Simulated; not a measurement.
# BaZrO3 (Pm-3m): phonons against volume

Wanted: mode Grüneisen parameters of BaZrO3 and a free-energy fit over volumes.

Method: DFT LDA, scalar-relativistic, plane waves, PAW; PAW set soft_1.

**What experiment says.**

“Excitation-Dependent Photoluminescence of BaZrO3:Eu3+ Crystals” (2022, pmc:9457899) reports for BaZrO3, cubic perovskite, by XRD Rietveld refinement (undoped submicron crystals from molten salt synthesis): lattice constant a (a, undoped) 4.1947 ± 0.0002 Å [submicron molten-salt powder; measurement temperature not stated].

Report form: the programs' logs are mostly left out.

## (1) The structure

It takes space group Pm-3m (No. 221, cubic). Conventional cell: a = 4.191 Å, b = 4.191 Å, c = 4.191 Å, α = 90.00°, β = 90.00°, γ = 90.00°. Ba has 12 O at 2.96 Å nearest. Nearest to Zr lie 6 O at 2.10 Å. O has 2 Zr at 2.10 Å and 4 Ba at 2.96 Å nearest. Farther neighbours and most contacts between anions are not listed.

As a file:

```cif
data_structure
_symmetry_space_group_name_H-M 'Pm-3m'
_symmetry_Int_Tables_number 221
_cell_length_a 4.1913
_cell_length_b 4.1913
_cell_length_c 4.1913
_cell_angle_alpha 90.000
_cell_angle_beta 90.000
_cell_angle_gamma 90.000
_cell_volume 73.63
loop_
_atom_site_label
_atom_site_type_symbol
_atom_site_symmetry_multiplicity
_atom_site_Wyckoff_symbol
_atom_site_fract_x
_atom_site_fract_y
_atom_site_fract_z
_atom_site_occupancy
Ba1 Ba 1 a 0.00000 0.00000 0.00000 1
Zr1 Zr 1 b 0.50000 0.50000 0.50000 1
O1 O 3 c 0.00000 0.50000 0.50000 1
```

## (2) A first coarse run

Before spending time, one coarse run tells the gap and the pressure of the starting cell.

input.yaml

```yaml
crystal:
  lattice:
    - [4.19134, 0.0, 0.0]
    - [0.0, 4.19134, 0.0]
    - [0.0, 0.0, 4.19134]
  atoms:
    - { symbol: Ba, position: [0.0, 0.0, 0.0] }
    - { symbol: Zr, position: [0.5, 0.5, 0.5] }
    - { symbol: O, position: [0.0, 0.5, 0.5] }
    - { symbol: O, position: [0.5, 0.0, 0.5] }
    - { symbol: O, position: [0.5, 0.5, 0.0] }
kpoints:
  mp_grid: { grid: [4, 4, 4] }
hamiltonian:
  xc: lda
  pseudopotentials: { kind: paw, paw: { folder: soft_1 }, xc_functional: pbe }
scf:
  occupations: { method: gaussian, width: 0.1 }
  lower_state_search: "off"
output:
  forces: true
  stress: true
  eigenvalues: true
```

Run with:

```
$ dft run input.yaml --threads 18 --pin off --max-ram 92160MiB --backend cuda --events-out ev --progress --plain --runs-dir out --max-vram 78GiB
```

Wall time 0.84 s (1 × NVIDIA GB200 with 18 threads of Arm Neoverse V2, shared host); peak memory 1.1 GiB; 1.7 s of CPU time.

A gap read on the k-mesh alone can miss the band edges.

This step gave:

```
pressure          : -5.130 GPa
gap on the k-mesh : 3.131 eV
volume per atom   : 14.73 Å³/atom
```

The start is under -5.1 GPa at this level and looks like an insulator or semiconductor on this mesh.

## (3) Relaxation

The vibrations must be taken about the equilibrium of this functional, not about the starting cell, so the structure is relaxed.

input.yaml, the sections that differ from step 2:

```yaml
kpoints:
  mp_grid: { grid: [6, 6, 6] }
scf:
  occupations: { method: gaussian, width: 0.02 }
  lower_state_search: "off"
relax:
  adjacent_minimum: "off"
  f_tol: 0.005
  max_steps: 80
  cell: { stress_tol: 0.05 }
# crystal, hamiltonian, output: as in step 2
```

Wall time 5.1 s (1 × NVIDIA GB200 with 18 threads); peak memory 1.1 GiB.

Step by step:

```csv
step,energy less that of the first step (eV),largest force component (eV/Å),pressure (GPa),volume (Å³)
1,0.0000,0.0000,-5.16,73.63
2,-0.0344,0.0000,3.20,70.17
3,-0.0428,0.0000,-0.15,71.45
4,-0.0430,0.0000,0.00,71.39
5,-0.0379,0.0000,-0.12,71.39
6,-0.0380,0.0000,0.00,71.35
7*,-0.0380,0.0000,0.00,71.35
```

Relaxation steps marked * repeat the geometry before them on a plane-wave basis chosen anew for their cell, so energy and pressure can jump there. The log counts 2 steps on a newly chosen plane-wave basis, not all of them marked here; energy and pressure can jump at such steps.

Forces are held to the 48 operations that the run works with; a distortion that breaks them can't arise in this run.

```
conventional cell, symmetrised  before  after  change
                         a (Å)   4.191  4.148  -1.0 %
                         b (Å)   4.191  4.148  -1.0 %
                         c (Å)   4.191  4.148  -1.0 %
              volume (Å³/atom)   14.73  14.27  -3.1 %
```

The relaxed structure:

```xyz
5
Lattice="4.1475 0.0000 0.0000 0.0000 4.1475 0.0000 0.0000 0.0000 4.1475" Properties=species:S:1:pos:R:3 pbc="T T T"
Ba    0.0000    0.0000    0.0000
Zr    2.0738    2.0738    2.0738
O     0.0000    2.0738    2.0738
O     2.0738    0.0000    2.0738
O     2.0738    2.0738    0.0000
```

This step gave:

```yaml
pressure: -0.001831 GPa
gap_on_the_k_mesh: 3.205 eV
volume_per_atom: 14.27 Å³/atom
```

The relaxation ends with a pressure of 0.00 GPa.

## (4) Tight relaxation

The relaxation is repeated with tighter thresholds on force and stress, since phonons are sensitive to what is left; a change of mesh or smearing in the input moves the cell too.

input.yaml, the sections that differ from step 3:

```yaml
crystal:
  lattice:
    - [4.1475192556, 0.0, 0.0]
    - [0.0, 4.1475192556, 0.0]
    - [0.0, 0.0, 4.1475192556]
  atoms:
    - { symbol: Ba, position: [0.0, 0.0, 0.0] }
    - { symbol: Zr, position: [0.5, 0.5, 0.5] }
    - { symbol: O, position: [0.0, 0.5, 0.5] }
    - { symbol: O, position: [0.5, 0.0, 0.5] }
    - { symbol: O, position: [0.5, 0.5, 0.0] }
scf:
  occupations: { method: fixed }
  lower_state_search: "off"
relax:
  adjacent_minimum: "off"
  f_tol: 0.001
  max_steps: 60
  cell: { stress_tol: 0.01 }
# kpoints, hamiltonian, output: as in step 3
```

It took 1.5 s on 1 × NVIDIA GB200 with 18 threads; peak memory 1.1 GiB.

Little changed from the start: no atom moved by 0.005 Å and no cell edge by 0.1 %.

This step gave:

```
pressure : -0.001848 GPa
```

The residual pressure is -0.0018 GPa, small enough for phonons.

## (5) Phonons, V/V0 1

Phonons at this volume give one point of F(V, T); meshes stay fixed along the series.

input.yaml, the sections that differ from step 4:

```yaml
output:
  eigenvalues: true
phonons:
  method: dfpt
  dielectric: true
  rigid_motions: translations
  qmesh: [2, 2, 2]
  temperatures: { t_max: 1000, t_step: 50 }
  qpath:
    path:
      - [[0.0, 0.0, 0.0], [0.0, 0.5, 0.0], [0.5, 0.5, 0.0], [0.0, 0.0, 0.0], [0.5, 0.5, 0.5], [0.0, 0.5, 0.0]]
      - [[0.5, 0.5, 0.0], [0.5, 0.5, 0.5]]
    npoints: 10
# crystal, kpoints, hamiltonian, scf: as in step 4
# relax: removed
```

Run time: 7.3 s. Hardware: 1 × NVIDIA GB200 with 18 threads; peak memory 1.8 GiB; 32 s of CPU time.

This step gave:

```
lowest frequency on the path : -82.08 cm⁻¹
point group                  : m-3m
highest frequency            : 821.1 cm⁻¹
```

LO-TO term included. Phonon branches along the path, in cm⁻¹:

```
    point  branch 1  branch 2  branch 3  branch 4  branch 12  branch 13  branch 14  branch 15
        Γ         0         0         0        92        363        525        525        713
  halfway        58        58       108       111        390        520        520        727
        X        80        80       116       116        421        514        514        743
  halfway        77        80        96       125        410        509        554        763
        M        17        79        79        80        396        502        579        791
  halfway        70        71        99       130        394        515        547        739
        Γ         0         0         0        92        363        525        525        713
  halfway        82        82        88       134        390        544        544        753
        R       -82       -82       -82        98        353        568        568        821
  halfway        76        90        91       109        397        541        556        778
        X        80        80       116       116        421        514        514        743
jump to M        17        79        79        80        396        502        579        791
  halfway       -57        85        85        90        375        542        573        802
        R       -82       -82       -82        98        353        568        568        821
```

Tetrahedra on 16 16 16, mean over bins of 10 cm⁻¹. Table of phonon density of states by wavenumber; read off at these points:

wavenumber (cm⁻¹), phonon density of states (1/cm⁻¹/cell) and a bar:
```
      -85     0.0000 
      -55     0.0014 
      -25     0.0012 
        5     0.0014 
       45     0.0062 ##
       75     0.0914 ############################
       85     0.0986 ##############################
      105     0.0303 #########
      135     0.0415 #############
      145     0.0451 ##############
      165     0.0343 ##########
      195     0.0478 ###############
      225     0.0274 ########
      255     0.0406 ############
      265     0.0403 ############
      295     0.0225 #######
      325     0.0183 ######
      355     0.0054 ##
      385     0.0168 #####
      415     0.0097 ###
      445     0.0000 
      475     0.0000 
      515     0.0369 ###########
      525     0.0429 #############
      545     0.0246 #######
      575     0.0101 ###
      605     0.0000 
      635     0.0000 
      665     0.0000 
      695     0.0000 
      735     0.0104 ###
      765     0.0128 ####
      795     0.0072 ##
      825     0.0000
```

The modes has structure finer than the step of the table below, so its rows give means over 50 cm⁻¹, whole bins alone (the curve runs from -85.8 to 854 cm⁻¹). Peaks (cm⁻¹: height): Ba 79.6: 0.0837; O 132.8: 0.0313, 162.3: 0.0296, 191.9: 0.0294, 256.9: 0.0248, 398.7: 0.0237, 522.8: 0.0386, 747.3: 0.0141; Zr 150.5: 0.0133, 191.9: 0.0184, 227.3: 0.0148, 262.8: 0.0159, 398.7: 0.00643.

Phonopy on the run's constants, 13x13x13 mesh, Gaussian sigma 6.7 cm⁻¹. Modes against wavenumber; means over each step; values in 1/cm⁻¹/cell:

```csv
wavenumber (cm⁻¹),Ba,O,Zr
-50,4.5e-6,0.00165,0
0,7.5e-5,8.2e-4,4.1e-5
50,0.0145,0.00418,0.00133
100,0.0414,0.0115,0.00389
150,0.00141,0.0257,0.0105
200,6.6e-4,0.0225,0.0133
250,7.3e-4,0.0200,0.0131
300,6.2e-4,0.0122,0.00942
350,3.5e-4,0.00851,0.00332
400,1.9e-4,0.0139,0.00397
450,6.4e-7,1.4e-4,8.5e-5
500,2.2e-6,0.0128,3.5e-4
550,2.5e-6,0.0251,2.4e-4
600,0,0.00149,9.0e-8
650,0,0,0
700,1.3e-5,0.00140,1.3e-4
750,3.9e-5,0.0120,3.3e-4
800,2.3e-6,0.00604,4.6e-5
```

Born charge (rows field, columns displacement) (e), principal values of the symmetric part by kind of site:

```csv
atom,atoms with these values,low,middle,high,mean
Ba1,1,2.75,2.75,2.75,2.75
Zr2,1,6.09,6.09,6.09,6.09
O3,3,-4.78,-2.03,-2.03,-2.95
```

In full for Zr2:

```
6.09 0.00 0.00
0.00 6.09 0.00
0.00 0.00 6.09
```

ε∞:

```
4.91 0.00 0.00
0.00 4.91 0.00
0.00 0.00 4.91
```

No LO-TO term. The modes at Γ (shares of kinetic energy by element, %):

```
mode  frequency (cm⁻¹)  symmetry  Ba %  Zr %  O %
   1               0.0       T1u    50    33   17
   2               0.0       T1u    50    33   17
   3               0.0       T1u    50    33   17
   4              92.0       T1u    41     8   51
   5              92.0       T1u    41     8   51
   6              92.0       T1u    41     8   51
   7             167.8       T2u     0     0  100
   8             167.8       T2u     0     0  100
   9             167.8       T2u     0     0  100
  10             192.0       T1u     9    57   34
  11             192.0       T1u     9    57   34
  12             192.0       T1u     9    57   34
  13             524.9       T1u     0     3   97
  14             524.9       T1u     0     3   97
  15             524.9       T1u     0     3   97
```

Displacements in mode 6 (92.0 cm⁻¹), the largest set to 1:
```
Ba1 -0.22  0.16  0.47
Zr2  0.12 -0.08 -0.25
O3   0.27 -0.33 -1.00
O4   0.48 -0.19 -1.00
O5   0.48 -0.33 -0.57
```

Displacements in mode 14 (524.9 cm⁻¹), the largest set to 1:
```
Ba1  0.00  0.00 -0.01
Zr2  0.00 -0.01 -0.07
O3   0.00 -0.03 -0.25
O4   0.00  0.13 -0.25
O5   0.00 -0.03  1.00
```

The lowest solved frequency is -82.1 cm⁻¹, so the cell is unstable here and gives no valid free energy.

## (6) Single point at a scaled cell, V/V0 1.015

Symmetry fixes every atom, so a single point at the scaled cell gives the energy and pressure of this member.

The cell differs from the one that the last finished run ended in (a 4.148 → 4.168 Å, b 4.148 → 4.168 Å, c 4.148 → 4.168 Å).

input.yaml, the sections that differ from step 5:

```yaml
crystal:
  lattice:
    - [4.1681540194, 0.0, 0.0]
    - [0.0, 4.1681540194, 0.0]
    - [0.0, 0.0, 4.1681540194]
  atoms:
    - { symbol: Ba, position: [0.0, 0.0, 0.0] }
    - { symbol: Zr, position: [0.5, 0.5, 0.5] }
    - { symbol: O, position: [0.0, 0.5, 0.5] }
    - { symbol: O, position: [0.5, 0.0, 0.5] }
    - { symbol: O, position: [0.5, 0.5, 0.0] }
output:
  forces: true
  stress: true
  eigenvalues: true
# kpoints, hamiltonian, scf: as in step 5
# phonons: removed
```

Wall time 0.85 s (1 × NVIDIA GB200 with 18 threads); peak memory 1.1 GiB; 1.7 s of CPU time.

This step gave:

| Item | Value |
| --- | --- |
| pressure | -2.526 GPa |
| gap on the k-mesh | 3.173 eV |
| volume per atom | 14.48 Å³/atom |

At this level the gap is 3.17 eV on the k-mesh of the self-consistent run, which can miss the band edges.

## (7) Phonons, V/V0 1.015

Edit input.yaml of step 6 so:

```diff
@@ -20,4 +20,13 @@
 output:
-  forces: true
-  stress: true
   eigenvalues: true
+phonons:
+  method: dfpt
+  dielectric: true
+  rigid_motions: translations
+  qmesh: [2, 2, 2]
+  temperatures: { t_max: 1000, t_step: 50 }
+  qpath:
+    path:
+      - [[0.0, 0.0, 0.0], [0.0, 0.5, 0.0], [0.5, 0.5, 0.0], [0.0, 0.0, 0.0], [0.5, 0.5, 0.5], [0.0, 0.5, 0.0]]
+      - [[0.5, 0.5, 0.0], [0.5, 0.5, 0.5]]
+    npoints: 10
```

Wall time 7.3 s (1 × NVIDIA GB200 with 18 threads); peak memory 1.7 GiB; 33 s of CPU time.

LO-TO term included. Phonon branches along the path, in cm⁻¹:

```csv
point,branch 1,branch 2,branch 3,branch 4,branch 12,branch 13,branch 14,branch 15
Γ,0,0,0,86,364,505,505,694
halfway,56,56,106,107,391,500,500,709
X,76,76,114,114,420,493,493,724
halfway,73,77,92,129,409,487,533,744
M,38,75,75,77,393,479,557,773
halfway,66,68,96,128,394,494,526,720
Γ,0,0,0,86,364,505,505,694
halfway,78,78,84,136,389,523,523,734
R,-72,-72,-72,94,352,545,545,802
halfway,72,86,87,115,395,519,534,760
X,76,76,114,114,420,493,493,724
jump to M,38,75,75,77,393,479,557,773
halfway,-43,82,82,86,373,520,551,784
R,-72,-72,-72,94,352,545,545,802
```

The lowest solved frequency is -72.2 cm⁻¹, so the cell is unstable here and gives no valid free energy. The highest zone-centre mode (no LO–TO term) moved by -3.8 % for a volume change of +1.5 %.

## (8) A cell at another volume, V/V0 0.985

The cell differs from the one that the last finished run ended in (a 4.168 → 4.127 Å, b 4.168 → 4.127 Å, c 4.168 → 4.127 Å).

input.yaml, the sections that differ from step 7:

```yaml
crystal:
  lattice:
    - [4.1266770985, 0.0, 0.0]
    - [0.0, 4.1266770985, 0.0]
    - [0.0, 0.0, 4.1266770985]
  atoms:
    - { symbol: Ba, position: [0.0, 0.0, 0.0] }
    - { symbol: Zr, position: [0.5, 0.5, 0.5] }
    - { symbol: O, position: [0.0, 0.5, 0.5] }
    - { symbol: O, position: [0.5, 0.0, 0.5] }
    - { symbol: O, position: [0.5, 0.5, 0.0] }
output:
  forces: true
  stress: true
  eigenvalues: true
# kpoints, hamiltonian, scf: as in step 7
# phonons: removed
```

It took 0.8 s on 1 × NVIDIA GB200 with 18 threads; peak memory 1.1 GiB; 1.6 s of CPU time.

The run ends at a pressure of 2.73 GPa.

## (9) Lattice dynamics at this volume, V/V0 0.985

The same q-mesh and k-mesh are kept at every volume, so that much of their error can cancel in the differences.

Edit input.yaml of step 8 so:

```diff
@@ -20,4 +20,13 @@
 output:
-  forces: true
-  stress: true
   eigenvalues: true
+phonons:
+  method: dfpt
+  dielectric: true
+  rigid_motions: translations
+  qmesh: [2, 2, 2]
+  temperatures: { t_max: 1000, t_step: 50 }
+  qpath:
+    path:
+      - [[0.0, 0.0, 0.0], [0.0, 0.5, 0.0], [0.5, 0.5, 0.0], [0.0, 0.0, 0.0], [0.5, 0.5, 0.5], [0.0, 0.5, 0.0]]
+      - [[0.5, 0.5, 0.0], [0.5, 0.5, 0.5]]
+    npoints: 10
```

The job ended after 7 s (1 × NVIDIA GB200 with 18 threads; peak memory 1.8 GiB; 32 s of CPU time).

The lowest solved frequency is -91.4 cm⁻¹, so the cell is unstable here and gives no valid free energy. The highest zone-centre mode (no LO–TO term) moved by +4.0 % for a volume change of -1.5 %.

## (10) Single point at a scaled cell, V/V0 1.03

input.yaml, the sections that differ from step 9:

```yaml
crystal:
  lattice:
    - [4.1885864735, 0.0, 0.0]
    - [0.0, 4.1885864735, 0.0]
    - [0.0, 0.0, 4.1885864735]
  atoms:
    - { symbol: Ba, position: [0.0, 0.0, 0.0] }
    - { symbol: Zr, position: [0.5, 0.5, 0.5] }
    - { symbol: O, position: [0.0, 0.5, 0.5] }
    - { symbol: O, position: [0.5, 0.0, 0.5] }
    - { symbol: O, position: [0.5, 0.5, 0.0] }
output:
  forces: true
  stress: true
  eigenvalues: true
# kpoints, hamiltonian, scf: as in step 9
# phonons: removed
```

The job ended after 0.85 s (1 × NVIDIA GB200 with 18 threads; peak memory 1.1 GiB).

The run ends at a pressure of -4.86 GPa.

## (11) Lattice dynamics at this volume, V/V0 1.03

Edit input.yaml of step 10 so:

```diff
@@ -20,4 +20,13 @@
 output:
-  forces: true
-  stress: true
   eigenvalues: true
+phonons:
+  method: dfpt
+  dielectric: true
+  rigid_motions: translations
+  qmesh: [2, 2, 2]
+  temperatures: { t_max: 1000, t_step: 50 }
+  qpath:
+    path:
+      - [[0.0, 0.0, 0.0], [0.0, 0.5, 0.0], [0.5, 0.5, 0.0], [0.0, 0.0, 0.0], [0.5, 0.5, 0.5], [0.0, 0.5, 0.0]]
+      - [[0.5, 0.5, 0.0], [0.5, 0.5, 0.5]]
+    npoints: 10
```

The job ended after 7.3 s (1 × NVIDIA GB200 with 18 threads; peak memory 1.8 GiB; 33 s of CPU time).

(Part 1 of 2 ends here.)

[Logs are printed without paths, hosts, clocks, repeated set-up lines and the standing remarks that a program may print on its own settings, such as how far it seeks lower states.]

[Hosts, paths, dates, database ids (printed as entryN), source tags and the programs' standing remarks are cut or masked in the printed files.]

[A step with changed settings may run another functional than the one named; its input shows which.]

[Of the runs on displaced cells, only some may be shown.]
